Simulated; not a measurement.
## MgCl2 (model structure): convergence and level of theory in optics

Aim: to see which settings the spectrum of MgCl2 (model structure) depends on, and what each costs. The cell was made here by substitution or stacking, whether or not such a phase is known.

Program: an electronic-structure code. Level of theory: DFT, PBE, plane-wave PAW, default files, scalar-relativistic, independent-particle optical response without local fields. Results are calculated unless marked as measured.

**1. Set-up**

The cell holds 3 atoms: 2 Cl and 1 Mg. Its edges and angles: a = 4.045 Å, b = 4.045 Å, c = 29.505 Å, α = 90.0°, β = 90.0°, γ = 90.0°. All Cd replaced by Mg in a single layer of CdCl2. Vacuum lies along c. The height across the vacuum is the one that the program set for its solve, not the one typed.

**2. Relaxation**

The structure was built or cut out here, so it is relaxed before any spectrum is computed.

This step: DFT, PBE, plane-wave PAW, default files, scalar-relativistic, relaxation.

input.yaml reads:

```yaml
crystal:
  lattice:
    - [4.04544321, 0.0, 0.0]
    - [0.0, 4.04544321, 0.0]
    - [0.0, 0.0, 18.87485745]
  atoms:
    - { symbol: Cl, position: [0.5, 0.0, 0.42443512] }
    - { symbol: Cl, position: [0.0, 0.5, 0.57556488] }
    - { symbol: Mg, position: [0.0, 0.0, 0.5] }
  periodic: [true, true, false]
kpoints:
  mp_grid: { grid: [7, 7, 1] }
scf:
  occupations: { method: fermi_dirac, width: 0.05 }
hamiltonian:
  xc: pbe
  pseudopotentials: { kind: paw }
output:
  forces: true
  stress: true
relax:
  f_tol: 0.02
  max_steps: 50
  cell: {}
```

Launch:

```
dft run input.yaml --threads 4 --pin off --max-ram 8192MiB --backend cpu --events-out ev --progress --plain --runs-dir out
```

Numbers of over 12 decimals in the logs are rounded to 6 here.

What it wrote:

```text
[...]
--- Relaxed structure (5 steps of the walk, 5 accepted, 1 SCFs on fresh bases) ---
  F+E_penalty+E_count = -4088.16075133 eV   max|allowed force component| = 6.913e-3 eV/Å   (the final SCF, on the basis selected at the relaxed cell)
  cell:  # Å, volume = 448.4810 Å³
    - [3.898732, 0, 0]
    - [0, 3.898732, 0.0]
    - [0, 0.0, 29.505105]
  atoms:
    - { symbol: Cl, position: [0.500000, 0, 0.274171] }
    - { symbol: Cl, position: [0, 0.500000, 0.365544] }
    - { symbol: Mg, position: [0, 0, 0.319857] }
[key lines of the parts left out:]
SCF converged after 5 iterations
Free energy (F): -4088.160751 eV
Fermi energy:    -5.347454 eV
P = ½ c Tr σ = 0.0326 N/m
```

Elapsed: 6.9 s, on 4 threads of Intel Xeon 6975P-C (Granite Rapids), shared host; peak memory 0.69 GiB.

With the open boundary the program solves in a cell lengthened to 29.5 Å along the normal; volumes below are of that cell.

Step by step:

```
step  energy less that of the first step (eV)  largest force component (eV/Å)  volume (Å³)
   1                                   0.0000                          0.6754       482.87
   2                                  -0.1102                          0.1311       476.88
   3                                  -0.1209                          0.0462       468.81
   4                                  -0.1250                          0.0590       462.19
   5                                  -0.1291                          0.0069       448.48
  6*                                  -0.1291                          0.0069       448.48
```

Relaxation steps marked * repeat the geometry before them on a plane-wave basis chosen anew for their cell, so energy and pressure can jump there.

The run keeps the 8 symmetry operations that it works with, so distortions that break them were not tested.

```
cell as run  before  after  change
      a (Å)   4.045  3.899  -3.6 %
      b (Å)   4.045  3.899  -3.6 %
```

The atoms that moved most (Å, along periodic axes as changes of fractional coordinates times the final cell, across vacuum about the mean position):

```
atom     dx     dy      dz  length
 Cl1  0.000  0.000   0.078   0.078
 Cl2  0.000  0.000  -0.078   0.078
```

Final coordinates:

```cif
data_structure
_symmetry_space_group_name_H-M 'P 1'
_symmetry_Int_Tables_number 1
_cell_length_a 3.8987
_cell_length_b 3.8987
_cell_length_c 29.5051
_cell_angle_alpha 90.000
_cell_angle_beta 90.000
_cell_angle_gamma 90.000
_cell_volume 448.48
loop_
_atom_site_label
_atom_site_type_symbol
_atom_site_fract_x
_atom_site_fract_y
_atom_site_fract_z
_atom_site_occupancy
Cl1 Cl 0.50000 0.00000 0.27417 1
Cl2 Cl 0.00000 0.50000 0.36554 1
Mg3 Mg 0.00000 0.00000 0.31986 1
```

The relaxation ends with a largest force component of 0.0069 eV/Å.

**3. Spectrum**

With the density converged, the vertical transitions are summed over the zone.

This step: DFT, PBE, plane-wave PAW, default files, scalar-relativistic, independent-particle optical response without local fields.

input.yaml reads:

```yaml
crystal:
  lattice:
    - [3.8987323483, 0.0, 0.0]
    - [0.0, 3.8987323483, 0.0]
    - [0.0, 0.0, 17.7]
  atoms:
    - { symbol: Cl, position: [0.5, 0.0, 0.4238429944] }
    - { symbol: Cl, position: [0.0, 0.5, 0.5761570056] }
    - { symbol: Mg, position: [0.0, 0.0, 0.5] }
kpoints:
  mp_grid: { grid: [7, 7, 1] }
scf:
  occupations: { method: fixed }
hamiltonian:
  xc: pbe
  pseudopotentials: { kind: paw }
output:
  optics:
    e_range: [0, 10]
    de: 0.05
    sigma: 0.15
    nscf_kmesh: { grid: [12, 12, 1] }
    bands: { spectra_wanted_up_to: 10 }
```

What it wrote:

```text
[...]
Crystal: 3 atoms, lattice volume = 269.042 Å³
Basis set: ecut = 420 eV, 5291 PW (Γ)
Bands: 16, of which v1, the nominal top of the filled ones, is band 12 counted from 1 (11 counted from 0)
[...]
k-points: 10 of 49
[...]
SCF 1 converged in 9 iterations: F = -4088.160739 eV  dr2 = 7.47e-12
[...]
SCF converged after 9 iterations
Free energy (F): -4088.160739 eV
[...]
Fermi energy:    -5.504158 eV
[...]
(head of the table of spectra)
# eps_inf(xx yy zz) = 1.551595 1.551595 1.531740
# eps_inf_bands = all
# eps_inf_summed_bands(xx yy zz) = 1.505841 1.505841 1.486755
# eps_inf_completed(xx yy zz) = 1.551595 1.551595 1.531740
# k_sum = mesh_cells
# eps2_relative_error = 0.0100
# eps_inf_relative_error = 0.0072
# f_sum_n_eff(xx yy zz) = 10.456209 10.456209 10.540643 of n_electrons = 24.000000
# f_sum_n_eff_momentum_only(xx yy zz) = 13.293647 13.293647 13.452943
# n_bands = 31
# n_bands_set_by = photon_energy
# valid_up_to_ev = 13.965641
# evaluated_top_ev = 90.250000
# all_electron_strengths = true
# band_completion = completed
# lanczos_steps = 10
# wanted_up_to_ev = 10.000000
# change_inside_cells = 0.0018 (estimated)
```

The job ended after 9 s (4 threads; peak memory 0.82 GiB).

Numbers from this step:

```
static polarisability along x                         : 0.7769 Å
onset (0.5 % absorbance, or the direct gap if higher) : 5.389 eV
strongest absorbance peak                             : 9.208 eV
peak absorbance                                       : 11.23 %
least direct gap on the mesh                          : 5.389 eV
bands summed                                          : 31
spectra valid up to                                   : 13.97 eV
program's estimate of the k-sum error in Im epsilon   : 1 %
electrons in the f-sum                                : 10.46
```

The absorbance of the free sheet, E ∥ x or y by photon energy; read off at these points:

```
photon energy (eV)  absorbance of the free sheet, E ∥ x or y (%)
             5.000                                        1.4e-4
             5.250                                         0.107
             5.500                                         0.869
             5.750                                         0.927
             6.000                                         0.880
             6.250                                         0.899
             6.500                                          1.41
             6.750                                          2.35
             7.000                                          2.56
             7.250                                          3.06
             7.500                                          4.83
             7.750                                          8.02
             8.000                                          9.29
             8.050                                          9.37
             8.250                                          8.92
             8.500                                          7.23
             8.750                                          7.14
             9.000                                          8.86
             9.200                                          11.2
             9.250                                          11.0
             9.500                                          6.50
             9.750                                          6.98
            10.000                                          9.14
```

**4. Functional LDA**

The cell stays as it is, so only the potential changes with the functional.

This step: DFT, LDA, plane-wave PAW, default files, scalar-relativistic, independent-particle optical response without local fields.

Changes to input.yaml since step 3:

```diff
@@ -14,3 +14,3 @@
 hamiltonian:
-  xc: pbe
+  xc: lda
   pseudopotentials: { kind: paw }
```

What it wrote:

```text
[...]
Crystal: 3 atoms, lattice volume = 269.042 Å³
Basis set: ecut = 420 eV, 5291 PW (Γ)
Bands: 16, of which v1, the nominal top of the filled ones, is band 12 counted from 1 (11 counted from 0)
[...]
k-points: 10 of 49
[...]
SCF 1 converged in 9 iterations: F = -3994.804215 eV  dr2 = 3.87e-13
[...]
SCF converged after 9 iterations
Free energy (F): -3994.804215 eV
[...]
Fermi energy:    -5.676895 eV
[...]
(head of the table of spectra)
# eps_inf(xx yy zz) = 1.585175 1.585175 1.555633
# eps_inf_bands = all
# eps_inf_summed_bands(xx yy zz) = 1.541260 1.541260 1.512600
# eps_inf_completed(xx yy zz) = 1.585175 1.585175 1.555633
# k_sum = mesh_cells
# eps2_relative_error = 0.0005
# eps_inf_relative_error = 0.0069
# f_sum_n_eff(xx yy zz) = 10.552974 10.552974 10.656961 of n_electrons = 24.000000
# f_sum_n_eff_momentum_only(xx yy zz) = 13.491660 13.491660 13.677528
# n_bands = 31
# n_bands_set_by = photon_energy
# valid_up_to_ev = 13.838854
# evaluated_top_ev = 89.450000
# all_electron_strengths = true
# band_completion = completed
# lanczos_steps = 10
# wanted_up_to_ev = 10.000000
# change_inside_cells = 0.0019 (estimated)
```

Elapsed: 9.4 s, on 4 threads; peak memory 0.81 GiB.

This step gave:

```
static polarisability along x                         : 0.8242 Å
onset (0.5 % absorbance, or the direct gap if higher) : 5.097 eV
strongest absorbance peak                             : 9.001 eV
peak absorbance                                       : 11.35 %
least direct gap on the mesh                          : 5.097 eV
spectra valid up to                                   : 13.84 eV
program's estimate of the k-sum error in Im epsilon   : 0.05 %
electrons in the f-sum                                : 10.55
```

The runs together. Absorbance of the free sheet against photon energy; read off at these points:

```
photon energy (eV)  base run (%)  functional LDA (%)
             4.750             0              5.6e-4
             5.000        1.4e-4               0.194
             5.250         0.107               0.981
             5.500         0.869               0.975
             5.750         0.927               0.934
             6.000         0.880               0.959
             6.250         0.899                1.60
             6.500          1.41                2.46
             6.750          2.35                2.68
             7.000          2.56                3.27
             7.250          3.06                5.51
             7.500          4.83                8.47
             7.750          8.02                9.50
             7.800          8.37                9.52
             8.000          9.29                9.02
             8.050          9.37                8.72
             8.250          8.92                6.97
             8.500          7.23                6.95
             8.750          7.14                8.88
             9.000          8.86                11.3
             9.200          11.2                7.96
             9.250          11.0                6.64
             9.500          6.50                5.81
             9.750          6.98                8.67
            10.000          9.14                10.8
```

The static polarisability goes from 0.777 to 0.824 Å, the least direct gap goes from 5.39 to 5.10 eV and the onset goes from 5.39 to 5.10 eV, at about the same cost.

**5. Spin-orbit coupling**

Spin-orbit coupling splits p, d and f bands, most on heavy atoms, and doubles the states to solve for.

This step: DFT, PBE, plane-wave PAW, default files, with spin-orbit coupling, independent-particle optical response without local fields.

Changes to input.yaml since step 4:

```diff
@@ -14,4 +14,7 @@
 hamiltonian:
-  xc: lda
-  pseudopotentials: { kind: paw }
+  xc: pbe
+  pseudopotentials: { kind: paw_fr }
+magnetization:
+  noncollinear: true
+  spin_orbit: true
 output:
```

What it wrote:

```text
[...]
Crystal: 3 atoms, lattice volume = 269.042 Å³
Basis set: ecut = 420 eV, 5291 PW (Γ)
Bands: 32, of which v1, the nominal top of the filled ones, is band 24 counted from 1 (23 counted from 0)
[...]
k-points: 10 of 49
[...]
SCF 1 converged in 10 iterations: F = -4088.220121 eV  dr2 = 2.66e-13
[...]
SCF converged after 10 iterations
Magnetization: |M| = 0.0000 μB,  M = (+0.0000, +0.0000, +0.0000) μB
[...]
Free energy (F): -4088.220121 eV
[...]
Fermi energy:    -5.501611 eV
[...]
(head of the table of spectra)
# eps_inf(xx yy zz) = 1.551723 1.551723 1.532065
# eps_inf_bands = all
# eps_inf_summed_bands(xx yy zz) = 1.503120 1.503120 1.482455
# eps_inf_completed(xx yy zz) = 1.551723 1.551723 1.532065
# k_sum = mesh_cells
# eps2_relative_error = 0.0094
# eps_inf_relative_error = 0.0072
# f_sum_n_eff(xx yy zz) = 10.309849 10.309849 10.319838 of n_electrons = 24.000000
# f_sum_n_eff_momentum_only(xx yy zz) = 13.099918 13.099918 13.150917
# n_bands = 60
# n_bands_set_by = photon_energy
# valid_up_to_ev = 13.781779
# evaluated_top_ev = 89.900000
# all_electron_strengths = true
# band_completion = completed
# lanczos_steps = 10
# wanted_up_to_ev = 10.000000
# change_inside_cells = 0.0017 (estimated)
```

It took 44 s on 4 threads; peak memory 1.7 GiB.

Read-outs, printed or worked out from the files:

- static polarisability along x: 0.7771 Å
- onset (0.5 % absorbance, or the direct gap if higher): 5.376 eV
- strongest absorbance peak: 9.206 eV
- peak absorbance: 11.18 %
- least direct gap on the mesh: 5.369 eV
- bands summed: 60
- spectra valid up to: 13.78 eV
- program's estimate of the k-sum error in Im epsilon: 0.94 %
- electrons in the f-sum: 10.31

The runs together. The absorbance of the free sheet by photon energy; read off at these points:

```
photon energy (eV)  base run (%)  spin-orbit coupling (%)
             5.000        1.4e-4                   2.0e-4
             5.250         0.107                    0.117
             5.500         0.869                    0.872
             5.750         0.927                    0.925
             6.000         0.880                    0.879
             6.250         0.899                    0.897
             6.500          1.41                     1.41
             6.750          2.35                     2.35
             7.000          2.56                     2.56
             7.250          3.06                     3.07
             7.500          4.83                     4.87
             7.750          8.02                     8.01
             8.000          9.29                     9.25
             8.050          9.37                     9.35
             8.250          8.92                     8.92
             8.500          7.23                     7.25
             8.750          7.14                     7.12
             9.000          8.86                     8.88
             9.200          11.2                     11.2
             9.250          11.0                     11.0
             9.500          6.50                     6.54
             9.750          6.98                     6.98
            10.000          9.14                     9.16
```

The static polarisability stays at 0.777 Å, the least direct gap goes from 5.39 to 5.37 eV and the onset goes from 5.39 to 5.38 eV, at 4.9 times the base run's time.

**6. A changed input**

In this try the input is made faulty on purpose, to show what that does.

This step: DFT, PBE, plane-wave PAW, default files, scalar-relativistic, independent-particle optical response without local fields.

input.yaml, the sections that differ from step 5:

```yaml
scf:
  occupations: { method: fixed }
  max_iter: 60
hamiltonian:
  xc: pbe
  pseudopotentials: { kind: paw }
output:
  optics:
    e_range: [0, 10]
    de: 0.05
    sigma: 0.15
    nscf_kmesh: { grid: [12, 12, 1] }
    bands: { spectra_wanted_up_to: 10 }
    scheme: cold
# crystal, kpoints: as in step 5
# magnetization: removed
```

What it wrote:

```text
Error: YAML parse error: error: line 25 column 13: output.optics.scheme: cold is refused: its kernel is skewed, so a line and its antiresonant partner do not cancel as a pair of levels closes, which can overweight such pairs tenfold and more. Type one of fermi_dirac, gaussian, methfessel_paxton (the default is gaussian). cold is still served as scf.occupations.method
  --> <input>:25:13
   |
23 |     nscf_kmesh: { grid: [12, 12, 1] }
24 |     bands: { spectra_wanted_up_to: 10 }
25 |     scheme: cold
```

Elapsed: 0.02 s, on 4 threads; peak memory 0.033 GiB.

The run ended with an error.

The fault put into the input: cold smearing asked as the line shape (output.optics.scheme = "cold").

The base run's input doesn't have this fault.

[end of part 1 of 2]

[Logs are printed without paths, hosts, clocks, repeated set-up lines and the standing remarks that a program may print on its own settings, such as how far it seeks lower states.]

[Hosts, paths, dates, database ids (printed as entryN), source tags and the programs' standing remarks are cut or masked in the printed files.]
